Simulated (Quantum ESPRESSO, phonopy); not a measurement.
## KI: static energy against volume, fitted and tested on a withheld row

System: KI, 1 K and 1 I in the cell, space group Fm-3m. From the study “Grüneisen parameters and expansion of KI (Fm-3m)”.

Method: DFT LDA, scalar-relativistic, plane waves, GBRV ultrasoft pseudopotentials (Quantum ESPRESSO 7.5). Settings shared by all rows: cutoff 40 Ry. The printed pressures lie 0.53 GPa below −dE/dV of the same runs on average, in a series that spans 1.3 GPa: energy and stress disagree, as they do when the basis is incomplete, so the pressures are not converged, and volume, bulk modulus and expansion from the fit are rough. The supercell is 8.0 Å across at its narrowest and was not tested against a larger one: only its own wavevectors are exact, and acoustic branches between them, with the entropy at low temperature, can be off.

Computed values, one withheld:

```csv
volume (Å³/atom),static energy (meV/atom)
37.852,4.15
38.437,?
39.023,0.49
39.608,0.00
40.193,0.33
40.974,2.27
```

Fit the rows given and predict the static energy at volume = 38.437 Å³/atom.

**Law.** Energy against volume follows the Birch–Murnaghan form, which is a polynomial in the Eulerian strain: second order (which fixes B′ at 4), a parabola in t = (V/39.608)^(−2/3) − 1. In symbols, E = c0 + c1 t + c2 t², with static energy in meV/atom.

**Fit.** Least squares on 5 rows gives c0 = -0.0073413, c1 = -0.58415 and c2 = 4451.94.

```csv
volume (Å³/atom),t,computed,fit,computed − fit
37.852,0.030693,4.15,4.169,-0.019
39.023,0.0099693,0.49,0.429,0.061
39.608,0,0.00,-0.007,0.007
40.193,-0.0097269,0.33,0.420,-0.090
40.974,-0.022351,2.27,2.230,0.040
```

The slope vanishes at t = 6.56e-5, so the minimum lies at V = 39.608 × (1 + t)^(−3/2) = 39.6 Å³/atom. There B = V d²E/dV² = (4/9)(1 + t)² (d²E/dt²) / V = 16 GPa.

**Prediction.** At volume = 38.437 Å³/atom, t = 0.020209, so the law predicts 1.799 meV/atom. The computed value is 1.66 meV/atom, 0.139 below the prediction. The row lies between fitted rows, so this is an interpolation. The miss is 2.7 times the rms residual of the fit, 0.052.

Wall times in the study that this comes from, which may hold more runs than are used here (LDA, KI, cutoff 40 Ry), on shared hosts:

| program | run | atoms | k-mesh | supercell | hardware | runs | wall time |
| --- | --- | --- | --- | --- | --- | --- | --- |
| Quantum ESPRESSO's pw.x | SCF | 2 | 4×4×4 | – | 8 MPI ranks of Arm Neoverse N1 | 1 | 3.9 s |
| Quantum ESPRESSO's pw.x | cell relaxation | 2 | 6×6×6 | – | 8 MPI ranks of Arm Neoverse N1 | 1 | 44 s |
| Quantum ESPRESSO's pw.x | SCF | 2 | 8×8×8 | – | 8 MPI ranks of Arm Neoverse N1 | 6 | 11 to 19 s each |
| Quantum ESPRESSO's ph.x | phonons by linear response | 2 | 8×8×8 | – | 8 MPI ranks of Arm Neoverse N1 | 6 | 2.4 to 2.8 min each |
| Quantum ESPRESSO's pw.x | SCF | 16 in the unit cell | 2×2×2 | 2×2×2 | 4 MPI ranks of Arm Neoverse N1 | 7 | 7.2 to 10 min each |

Each time is that of one step. Some steps read the files of earlier runs, which need not all be listed here.

[Logs are printed without paths, hosts, clocks, repeated set-up lines and the standing remarks that a program may print on its own settings, such as how far it seeks lower states.]

[Hosts, paths, dates, database ids (printed as entryN), source tags and the programs' standing remarks are cut or masked in the printed files.]

[A step with changed settings may run another functional than the one named; its input shows which.]
